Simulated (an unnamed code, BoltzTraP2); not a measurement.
# CdCl2: band edges, effective masses and transport

Aim: where do the bands of CdCl2 have their extrema, how heavy are electrons and holes, and what Seebeck coefficient follows?

Method: DFT PBEsol, scalar-relativistic, plane waves, PAW, in the unnamed code.

### Step 1. Set-up

The structure is triclinic, space group P1 (No. 1). Conventional cell: a = 4.112 Å, b = 4.115 Å, c = 5.167 Å, α = 89.75°, β = 89.58°, γ = 89.91°. Nearest to Cd lie 4 Cl at 2.49 to 2.50 Å. Nearest to Cl lie 2 Cd at 2.49 to 2.50 Å. Cl has 2 Cd at 2.49 to 2.50 Å nearest. Farther neighbours and most contacts between anions are not listed.

### Step 2. A first look on a coarse mesh

A coarse mesh with broad smearing shows cheaply whether there is a gap and how far the cell is from rest. The later settings follow from it.

Contents of input.yaml:

```yaml
crystal:
  lattice:
    - [4.112113, 0.0, 0.0]
    - [0.006558, 4.115303, 0.0]
    - [0.037731, 0.022327, 5.167054]
  atoms:
    - { symbol: Cd, position: [0.834878, 0.159185, 0.992846] }
    - { symbol: Cl, position: [0.330378, 0.166289, 0.266243] }
    - { symbol: Cl, position: [0.820636, 0.661665, 0.72033] }
kpoints:
  mp_grid: { grid: [4, 4, 4] }
hamiltonian:
  xc: pbesol
scf:
  occupations: { method: gaussian, width: 0.1 }
output:
  forces: true
  stress: true
  eigenvalues: true
```

Launch:

```sh
$ dft run input.yaml --threads 2 --pin off --max-ram 5120MiB --backend cpu --events-out ev --progress --plain --runs-dir out
```

Numbers of over 12 decimals in the logs are rounded to 6 here.

Output:

```text
Engine: dft, x86_64-unknown-linux-gnu
Pseudopotentials: kind: paw
Pseudopotential: Cd, paw, valence charge 20, recommended cutoff 420 eV (normal), Cd.paw
Pseudopotential: Cl, paw, valence charge 7, recommended cutoff 420 eV (normal), Cl.paw
Functional definition: PBEsol
  exchange = pbesol_x
  correlation = pbesol_c
Crystal: 3 atoms, lattice volume = 87.440 Å³
Basis set: ecut = 420 eV, 1689 PW (Γ), exchange–correlation on 60×60×72 points (8 copies of the dense FFT grid, shifted against one another)
Bands: 21, of which v1, the nominal top of the filled ones, is band 17 counted from 1 (16 counted from 0)
Symmetry: 1 space group operations
Space group: P1 (ITA 1), of the structure as read, at distance tolerance 4.4e-5 Å
k-points: 36 of 64 (time reversal used)
Non-local potential: Cd, projectors of the file, l = 0: 3, l = 1: 2, l = 2: 2, l = 3: 1
Non-local potential: Cl, projectors of the file, l = 0: 2, l = 1: 2, l = 2: 2
PAW form: soft (Blöchl's): semilocal exchange-correlation on the pseudo side does not see the compensation charge
PAW frozen core: Cd, regenerated for the run's functional, and the local potential with it (the file was generated under x = pbe(κ = 0.804, μ = 0.219515), c = pbe(β = 0.066725))
PAW frozen core: Cl, regenerated for the run's functional, and the local potential with it (the file was generated under x = pbe(κ = 0.804, μ = 0.219515), c = pbe(β = 0.066725))
PAW one-centre angular grid: Cd, 590 points (default); XC on 64 Gauss nodes
PAW one-centre angular grid: Cl, 110 points (default); XC on 64 Gauss nodes
Initial density: superposition of atomic densities (neutral atoms: chi_scale 0, normalization atom), corrected by the library's trained network
Initial wavefunctions: pseudopotential atomic-orbital guess
Functional: x = pbesol(κ = 0.804, μ = 0.123457), c = pbesol(β = 0.046)
SCF iter   1: F=—  HF=-10308.669867 eV  |F-HF|=—  |Δ(HF+E_count)|=         —  Δρ=3.92e-3  dr2=1.70e-2  ethr=1.77e-3  ⟨swp⟩=5.5  Hψ=3538  notcnv=0
preconditioner: auto → Resta (q_TF=auto, 2.331 Å⁻¹)  ε∞=3.8  [insulator: Δε(μ)=2.776 eV  Ē_g=12.193 eV  σ=0.100 eV  W_gap=1.00  n_scr=18 (ndim 8)  ℏωp=20.2 eV  f_vac=0.179  D(μ)=0.00/eV (n_scr^D=0)  ε∞_Penn≈3.8]
SCF iter   2: F=—  HF=-10308.665979 eV  |F-HF|=—  |Δ(HF+E_count)|=   3.89e-3  Δρ=1.49e-3  dr2=2.56e-3  ethr=4.99e-5  ⟨swp⟩=2.8  Hψ=1524  notcnv=0
SCF iter   3: F=—  HF=-10308.665413 eV  |F-HF|=—  |Δ(HF+E_count)|=   5.66e-4  Δρ=3.68e-4  dr2=9.51e-5  ethr=7.54e-6  ⟨swp⟩=2.1  Hψ=979  notcnv=0
SCF iter   4: F=—  HF=-10308.665483 eV  |F-HF|=—  |Δ(HF+E_count)|=   7.04e-5  Δρ=1.25e-4  dr2=2.05e-5  ethr=2.80e-7  ⟨swp⟩=2.2  Hψ=1160  notcnv=0
SCF iter   5: F=—  HF=-10308.665492 eV  |F-HF|=—  |Δ(HF+E_count)|=   9.34e-6  Δρ=3.77e-5  dr2=1.62e-6  ethr=6.04e-8  ⟨swp⟩=2.1  Hψ=1104  notcnv=0
SCF iter   6: F=—  HF=-10308.665496 eV  |F-HF|=—  |Δ(HF+E_count)|=   3.50e-6  Δρ=1.47e-5  dr2=1.91e-7  ethr=4.76e-9  ⟨swp⟩=2.0  Hψ=1224  notcnv=0
SCF iter   7: F=-10308.665496 eV  HF=-10308.665496 eV  |F-HF|=1.60e-8  |Δ(HF+E_count)|=   3.15e-7  Δρ=3.23e-6  dr2=1.25e-8  ethr=2.94e-10  ⟨swp⟩=5.4  Hψ=3368  notcnv=0
SCF 1 converged in 7 iterations: F = -10308.665496 eV  dr2 = 1.25e-8
  greatest PAW one-centre occupation: 1.000 electrons in one spin orbital (limit 2), on the Cd atom at site 0 (counted from 0), in its partial waves of l = 0
SCF converged after 7 iterations
Free energy (F): -10308.665496 eV
Harris-Foulkes:  -10308.665496 eV  (|F-HF|=1.60e-8)
Internal energy: -10308.665496 eV  (E = F + TS)
E sigma→0 (E₀):  -10308.665496 eV
Fermi energy:    3.614691 eV
--- Per-component energies (eV) ---
  E_band       = -624.732141
  E_kinetic    = 824.348225
  E_local      = -5070.796067  (includes V_loc(G=0)·N_el)
  E_nonlocal   = 96.041502
  E_hartree    = 2261.404389
  E_xc         = -385.159368
  E_vxc        = -460.745755  (∫ρ·V_xc dr)
  E_paw        = -5298.818464  (= ΣΔE_a)
  E_vpaw       = -536.393066  (= ΣTr[D̂ρ^β])
  E_aug_tail   = 0.000201  (compensation charges beyond the density's cutoff)
  E_ewald      = -2736.184738
  E_core_change = 0.498824  (= ΣΔE_core)
  E_smearing   = -0.000000  (= −TS)
  E_closure    = 0.000000  (closes the sum)
  Σ components = -10308.665496   (vs F -10308.665496, Δ=0.00e0)
--- Forces (eV/Å), atoms counted from 1 ---
  atom   1  Cd    -0.01420482     0.00667818     0.00456953
  atom   2  Cl    -0.00724930    -0.01083960    -0.16053950
  atom   3  Cl     0.02145833     0.00415773     0.15597029
  max |Σ_I F_I| component: 4.22e-6 eV/Å
--- Stress (GPa, compression-positive) ---
       -1.180657      -0.003946      -0.057717
       -0.003946      -1.184387      -0.034272
       -0.057717      -0.034272      -0.640190
  P = ⅓ Tr σ = -1.0017 GPa (-10.017 kbar)
--- Band table (eV; the first three rows and the last of 36) ---
  k-point 0: bands = [... 13 lower, 0.7921, 2.1137, 2.1912, 2.1940, 5.0341, 8.1140, 10.2339, 11.6803]
  k-point 1: bands = [... 13 lower, 0.9388, 1.7173, 2.0334, 2.0358, 5.7511, 8.1988, 10.5748, 11.7075]
  k-point 2: bands = [... 13 lower, 1.1462, 1.3787, 1.8130, 1.8157, 6.6079, 8.0133, 11.3327, 11.6555]
  k-point 35: bands = [... 13 lower, 0.7386, 0.7422, 1.0638, 1.5430, 8.2416, 9.8830, 9.8874, 12.1860]
```

It took 2.5 s on 2 threads of Intel Xeon Platinum 8259CL at 2.50GHz (Skylake/Cascade Lake), shared host; peak memory 0.43 GiB; 4.6 s of CPU time.

A gap read on the k-mesh alone can miss the band edges.

Numbers from this step:

```yaml
free_energy: -10308.6655 eV
pressure: -1.002 GPa
energy_per_atom: -3436.2218 eV
volume_per_atom: 29.15 Å³
vbm_k: 0, 0, 0
cbm_k: 0, 0, 0
gap_on_the_ground_state_mesh: 2.840 eV
direct_gap_on_the_ground_state_mesh: 2.840 eV
```

Force by atom:

```
atom  x (eV/Å)  y (eV/Å)  z (eV/Å)   size
 Cd1    -0.014     0.007     0.005  0.016
 Cl2    -0.007    -0.011    -0.161  0.161
 Cl3     0.021     0.004     0.156  0.157
```

The cell starts stretched (-1.0 GPa), and the mesh shows a gap of 2.84 eV.

### Step 3. Relaxing the structure

Band edges move by tens of meV for each per cent of volume, so cell and ions are relaxed before anything is read from the bands.

input.yaml, the sections that differ from step 2:

```yaml
kpoints:
  mp_grid: { grid: [6, 6, 6] }
scf:
  occupations: { method: gaussian, width: 0.02 }
output:
  forces: true
  stress: true
  eigenvalues: true
  write_density: true
  write_potential: true
  elf: true
  volumetric_format: npy
relax:
  adjacent_minimum: "off"
  f_tol: 0.005
  max_steps: 80
  cell: { stress_tol: 0.05 }
# crystal, hamiltonian: as in step 2
```

Output:

```text
[...]
Crystal: 3 atoms, lattice volume = 87.440 Å³
Basis set: ecut = 420 eV, 1689 PW (Γ), exchange–correlation on 60×60×72 points (8 copies of the dense FFT grid, shifted against one another)
Bands: 21, of which v1, the nominal top of the filled ones, is band 17 counted from 1 (16 counted from 0)
Symmetry: 1 space group operations
[...]
k-points: 112 of 216 (time reversal used)
[...]
SCF iter   1: F=—  HF=-10308.672801 eV  |F-HF|=—  |Δ(HF+E_count)|=         —  Δρ=3.96e-3  dr2=1.75e-2  ethr=1.77e-3  ⟨swp⟩=6.1  Hψ=11426  notcnv=0
[...]
SCF iter   7: F=-10308.668352 eV  HF=-10308.668352 eV  |F-HF|=1.66e-8  |Δ(HF+E_count)|=   1.69e-7  Δρ=3.27e-6  dr2=1.37e-8  ethr=2.94e-10  ⟨swp⟩=9.1  Hψ=15918  notcnv=0
SCF 1 converged in 7 iterations: F = -10308.668352 eV  dr2 = 1.37e-8
[...]
relax step   1: F+E_penalty+E_count = -10308.66835171 eV  Δ(F+E_penalty+E_count) = +0.000e0 eV  max|allowed force component| = 1.621e-1 eV/Å  Δτ_max = 0.0000 Å  P = -1.017 GPa  Ω = 87.440 Å³  (7 SCF iters, dr2 threshold 1.00e-7 eV, accepted)
Crystal: 3 atoms, lattice volume = 86.244 Å³
Basis set: ecut = 420 eV, 1667 PW (Γ), exchange–correlation on 60×60×72 points (8 copies of the dense FFT grid, shifted against one another)
[...]
iter 1 solved again at ethr=3.04e-6 eV; its pass at ethr=3.10e-3 eV (dr2=1.03e-3 eV) is discarded
[...]
SCF iter   5: F=-10308.678140 eV  HF=-10308.678140 eV  |F-HF|=2.06e-7  |Δ(HF+E_count)|=   9.69e-7  Δρ=1.14e-5  dr2=1.56e-7  ethr=8.82e-10  ⟨swp⟩=10.1  Hψ=17248  notcnv=0
SCF 2 converged in 5 iterations: F = -10308.678140 eV  dr2 = 1.56e-7
relax step   2: F+E_penalty+E_count = -10308.67814013 eV  Δ(F+E_penalty+E_count) = -9.788e-3 eV  max|allowed force component| = 2.343e-2 eV/Å  Δτ_max = 0.0207 Å  P = -0.030 GPa  Ω = 86.244 Å³  energy of the carried Pulay correction = +1.079e-4 eV  (5 SCF iters, dr2 threshold 3.00e-7 eV, accepted)
Crystal: 3 atoms, lattice volume = 85.605 Å³
Basis set: ecut = 420 eV, 1663 PW (Γ), exchange–correlation on 60×60×72 points (8 copies of the dense FFT grid, shifted against one another)
[...]
SCF iter   5: F=-10308.680600 eV  HF=-10308.680600 eV  |F-HF|=1.12e-7  |Δ(HF+E_count)|=   5.71e-7  Δρ=1.13e-5  dr2=1.14e-7  ethr=7.15e-10  ⟨swp⟩=10.0  Hψ=17833  notcnv=0
SCF 3 converged in 5 iterations: F = -10308.680600 eV  dr2 = 1.14e-7
relax step   3: F+E_penalty+E_count = -10308.68059965 eV  Δ(F+E_penalty+E_count) = -2.460e-3 eV  max|allowed force component| = 2.424e-2 eV/Å  Δτ_max = 0.0093 Å  P = +0.143 GPa  Ω = 85.605 Å³  energy of the carried Pulay correction = +1.662e-4 eV  (5 SCF iters, dr2 threshold 2.43e-7 eV, accepted)
[...]
relax step   4: F+E_penalty+E_count = -10308.68349119 eV  Δ(F+E_penalty+E_count) = -2.892e-3 eV  max|allowed force component| = 1.148e-2 eV/Å  Δτ_max = 0.0144 Å  P = +0.081 GPa  Ω = 86.494 Å³  energy of the carried Pulay correction = +8.522e-5 eV  (5 SCF iters, dr2 threshold 3.00e-7 eV, accepted)
[...]
relax step   5: F+E_penalty+E_count = -10308.68646802 eV  Δ(F+E_penalty+E_count) = -2.977e-3 eV  max|allowed force component| = 8.190e-3 eV/Å  Δτ_max = 0.0380 Å  P = +0.089 GPa  Ω = 88.593 Å³  energy of the carried Pulay correction = -1.027e-4 eV  (6 SCF iters, dr2 threshold 1.63e-7 eV, accepted)
[...]
relax step   6: F+E_penalty+E_count = -10308.68654674 eV  Δ(F+E_penalty+E_count) = -7.872e-5 eV  max|allowed force component| = 3.504e-3 eV/Å  Δτ_max = 0.0061 Å  P = +0.017 GPa  Ω = 89.111 Å³  energy of the carried Pulay correction = -1.484e-4 eV  (6 SCF iters, dr2 threshold 2.35e-8 eV, accepted)
[...]
relax step   7: F+E_penalty+E_count = -10308.68654812 eV  Δ(F+E_penalty+E_count) = -1.383e-6 eV  max|allowed force component| = 7.443e-3 eV/Å  Δτ_max = 0.0078 Å  P = +0.004 GPa  Ω = 89.472 Å³  energy of the carried Pulay correction = -1.800e-4 eV  (8 SCF iters, accepted)
[...]
relax step   8: F+E_penalty+E_count = -10308.68655494 eV  Δ(F+E_penalty+E_count) = -6.819e-6 eV  max|allowed force component| = 8.355e-4 eV/Å  Δτ_max = 0.0016 Å  P = -0.005 GPa  Ω = 89.499 Å³  energy of the carried Pulay correction = -1.824e-4 eV  (5 SCF iters, dr2 threshold 3.46e-9 eV, accepted)
Basis set: ecut = 420 eV, 1741 PW (Γ), exchange–correlation on 54×54×80 points (8 copies of the dense FFT grid, shifted against one another)
[...]
SCF iter   5: F=-10308.686855 eV  HF=-10308.686855 eV  |F-HF|=2.91e-11  |Δ(HF+E_count)|=  3.27e-10  Δρ=1.23e-7  dr2=8.80e-12  ethr=1.00e-12  ⟨swp⟩=6.1  Hψ=10728  notcnv=0
SCF 9 converged in 5 iterations: F = -10308.686855 eV  dr2 = 8.80e-12
relax step   9: F+E_penalty+E_count = -10308.68685477 eV  Δ(F+E_penalty+E_count) = -2.998e-4 eV  max|allowed force component| = 8.314e-4 eV/Å  Δτ_max = 0.0000 Å  P = +0.002 GPa  Ω = 89.499 Å³  stress off target by 2.05e-2 GPa  SCF on the basis re-selected at this cell (its energy is not comparable with the rows above)  (5 SCF iters)
basis re-selected at this cell: Δ(F+E_penalty+E_count) = -2.998e-4 eV, ΔP = +0.007 GPa vs the last step (what re-selecting the basis moved, of the pressure what is left beyond the Pulay correction that the steps carried, after the strain that the cell walked since its last selection, with what the two solves' SCF thresholds leave and, on support functions, any second-order correction that the steps lacked; it is no measure of the basis error at this ecutwfc). The dense FFT grid was sized anew with the basis: this SCF ran on 27×27×40 points, the steps before it on 30×30×36, so part of this shift can come from that change (see relax.cell in the input reference). [rest of the remark cut]
SCF converged after 5 iterations
Free energy (F): -10308.686855 eV
[...]
Internal energy: -10308.686855 eV  (E = F + TS)
E sigma→0 (E₀):  -10308.686855 eV
Fermi energy:    3.496208 eV
[...]
--- Forces (eV/Å), atoms counted from 1 ---
  atom   1  Cd     0.00083126    -0.00047135    -0.00031459
  atom   2  Cl    -0.00059095     0.00012687     0.00009672
  atom   3  Cl    -0.00024079     0.00034381     0.00021721
  max |Σ_I F_I| component: 6.70e-7 eV/Å
--- Stress (GPa, compression-positive) ---
       -0.005264      -0.000050       0.005860
       -0.000050      -0.006514       0.003316
        0.005860       0.003316       0.018765
  P = ⅓ Tr σ = 0.0023 GPa (0.023 kbar)
--- Band table (eV; the first three rows and the last of 112) ---
  k-point 0: bands = [... 13 lower, 0.7152, 1.8409, 1.9414, 1.9416, 5.0508, 7.9084, 10.2812, 11.5321]
  k-point 1: bands = [... 13 lower, 0.7589, 1.6587, 1.8900, 1.8901, 5.3321, 7.9329, 10.3904, 11.5908]
  k-point 2: bands = [... 13 lower, 0.8603, 1.3152, 1.7732, 1.7734, 5.9249, 7.9045, 10.7080, 11.7205]
  k-point 111: bands = [... 13 lower, 0.5561, 0.5564, 0.8536, 1.1252, 8.1871, 9.2795, 9.2799, 11.9186]
--- Relaxed structure (8 steps of the walk, 8 accepted, 1 SCFs on fresh bases) ---
  F+E_penalty+E_count = -10308.68685477 eV   max|allowed force component| = 8.314e-4 eV/Å   (the final SCF, on the basis selected at the relaxed cell)
  cell:  # Å, volume = 89.4992 Å³
    - [3.990295, -0.00285937, -0.019560]
    - [0.00350213, 3.990316, -0.011464]
    - [0.012020, 0.00726766, 5.620828]
  atoms:
    - { symbol: Cd, position: [0.828273, 0.162580, 0.993144] }
    - { symbol: Cl, position: [0.329397, 0.162620, 0.251995] }
    - { symbol: Cl, position: [0.828221, 0.661939, 0.734280] }
```

Wall time 80 s (2 threads); peak memory 0.57 GiB; 2.6 min of CPU time.

Relaxation path:

```csv
step,energy less that of the first step (eV),largest force component (eV/Å),pressure (GPa),volume (Å³)
1,0.0000,0.1621,-1.02,87.44
2,-0.0098,0.0234,-0.03,86.24
3,-0.0122,0.0242,0.14,85.60
4,-0.0151,0.0115,0.08,86.49
5,-0.0181,0.0082,0.09,88.59
6,-0.0182,0.0035,0.02,89.11
7,-0.0182,0.0074,0.00,89.47
8,-0.0182,0.0008,0.00,89.50
9*,-0.0185,0.0008,0.00,89.50
```

Relaxation steps marked * repeat the geometry before them on a plane-wave basis chosen anew for their cell, so energy and pressure can jump there.

```csv
cell as run,before,after,change
a (Å),4.112,3.990,-3.0 %
b (Å),4.115,3.990,-3.0 %
c (Å),5.167,5.621,+8.8 %
α (°),89.75,90.09,+0.4 %
β (°),89.58,90.16,+0.6 %
γ (°),89.91,89.99,+0.1 %
volume (Å³/atom),29.15,29.83,+2.4 %
```

The atoms that moved most (Å, as changes of fractional coordinates times the final cell):

```csv
atom,dx,dy,dz,length
Cl3,0.030,0.001,0.078,0.084
Cl2,-0.004,-0.015,-0.080,0.081
Cd1,-0.026,0.014,0.002,0.030
```

The relaxed structure:

```
Cd Cl
1.0
     3.99029   -0.00286   -0.01956
     0.00350    3.99032   -0.01146
     0.01202    0.00727    5.62083
Cd Cl
1 2
Direct
  0.82827 0.16258 0.99314
  0.32940 0.16262 0.25200
  0.82822 0.66194 0.73428
```

This step gave:

- free energy: -10308.6869 eV
- pressure: 0.002329 GPa
- energy per atom: -3436.2290 eV
- volume per atom: 29.83 Å³
- gap on the ground-state mesh: 3.109 eV
- direct gap on the ground-state mesh: 3.109 eV

ELF in the ac plane at fractional y = 0.163, with atoms of Cd and Cl within 0.2 Å of it. It is the smooth field of the valence electrons, not physical close to the nuclei.

Ten even steps from '0' (0.00) to '9' (0.88), each cell a mean:
```
42111111246886
32100001245665
21100001123333
11000000111221
00000000000110
00000000000000
00000000000000
00000000000000
00134421000000
02577774200000
25899997520000
47999999741001
58998899851001
58984589851001
48984589831111
26998898522221
23799996223443
31368863136775
42135531247997
```
Columns run along a (4.0 Å), rows up along c (5.6 Å). Atoms in or near the plane, at fractional coordinates: Cd at (0.83, 0.99), Cl at (0.33, 0.25).

Valence density in the ac plane at fractional y = 0.163, with atoms of Cd and Cl within 0.2 Å of it. It is the smooth field of the valence electrons, not physical close to the nuclei.

Ten steps, logarithmic in the rise over the least value, from '_' (0 e/Å³) to '@' (21 e/Å³), each cell a mean:
```
++::..________..::++%%@@@@%%
==::____________::==**%%%%**
::..____________..::--====--
..________________....::::..
____________________________
____________________________
____________________________
____________________________
____________________________
________....________________
____..::::::::..____________
__..::--====--::..__________
..::--========--::..________
..::====::--====::..________
..::====----====::..........
::::--========--::::::----::
--::::--------::::--==****==
==::::::::::::::::++##%%%%##
++::............--**%%@@@@%%
```
Columns run along a (4.0 Å), rows up along c (5.6 Å). Atoms in or near the plane, at fractional coordinates: Cd at (0.83, 0.99), Cl at (0.33, 0.25).

Electrostatic potential energy in the ac plane at fractional y = 0.163, with atoms of Cd and Cl within 0.2 Å of it. With pseudopotentials it is smooth inside the atoms' cores, unlike the true potential.

Ten even steps from '_' (-43 eV) to '@' (9 eV), each cell a mean:
```
++##%%@@@@@@@@%%##==--::::--
++##@@@@@@@@@@%%##++==----==
##%%@@@@@@@@@@@@%%##**++++**
%%@@@@@@@@@@@@@@@@%%%%####%%
@@@@@@@@@@@@@@@@@@@@@@@@@@@@
@@@@@@@@@@@@@@@@@@@@@@@@@@@@
@@@@@@@@@@@@@@@@@@@@@@@@@@@@
@@@@@@@@@@@@@@@@@@@@@@@@@@@@
@@@@@@@@@@@@@@@@@@@@@@@@@@@@
@@@@@@@@@@@@@@@@@@@@@@@@@@@@
@@@@@@@@%%%%@@@@@@@@@@@@@@@@
@@@@%%**====**%%@@@@@@@@@@@@
@@%%++::____::**%%@@@@@@@@@@
@@%%==________==%%@@@@@@@@@@
%%%%==________==%%@@%%%%%%%%
%%%%**::__..::**%%%%##****##
##%%%%**++++**%%%%**++====++
++##%%%%%%%%%%%%##++==----==
==##%%@@@@@@@@%%**==--::::--
```
Columns run along a (4.0 Å; values clipped at the 3rd and 97th percentile), rows up along c (5.6 Å). Atoms in or near the plane, at fractional coordinates: Cd at (0.83, 0.99), Cl at (0.33, 0.25).

(Continued in part 2 of 4.)

[Launcher and loader lines and one remark on files are left out of these logs.]

[Logs are printed without paths, hosts, clocks, repeated set-up lines and the standing remarks that a program may print on its own settings, such as how far it seeks lower states.]

[Hosts, paths, dates, database ids (printed as entryN), source tags and the programs' standing remarks are cut or masked in the printed files.]
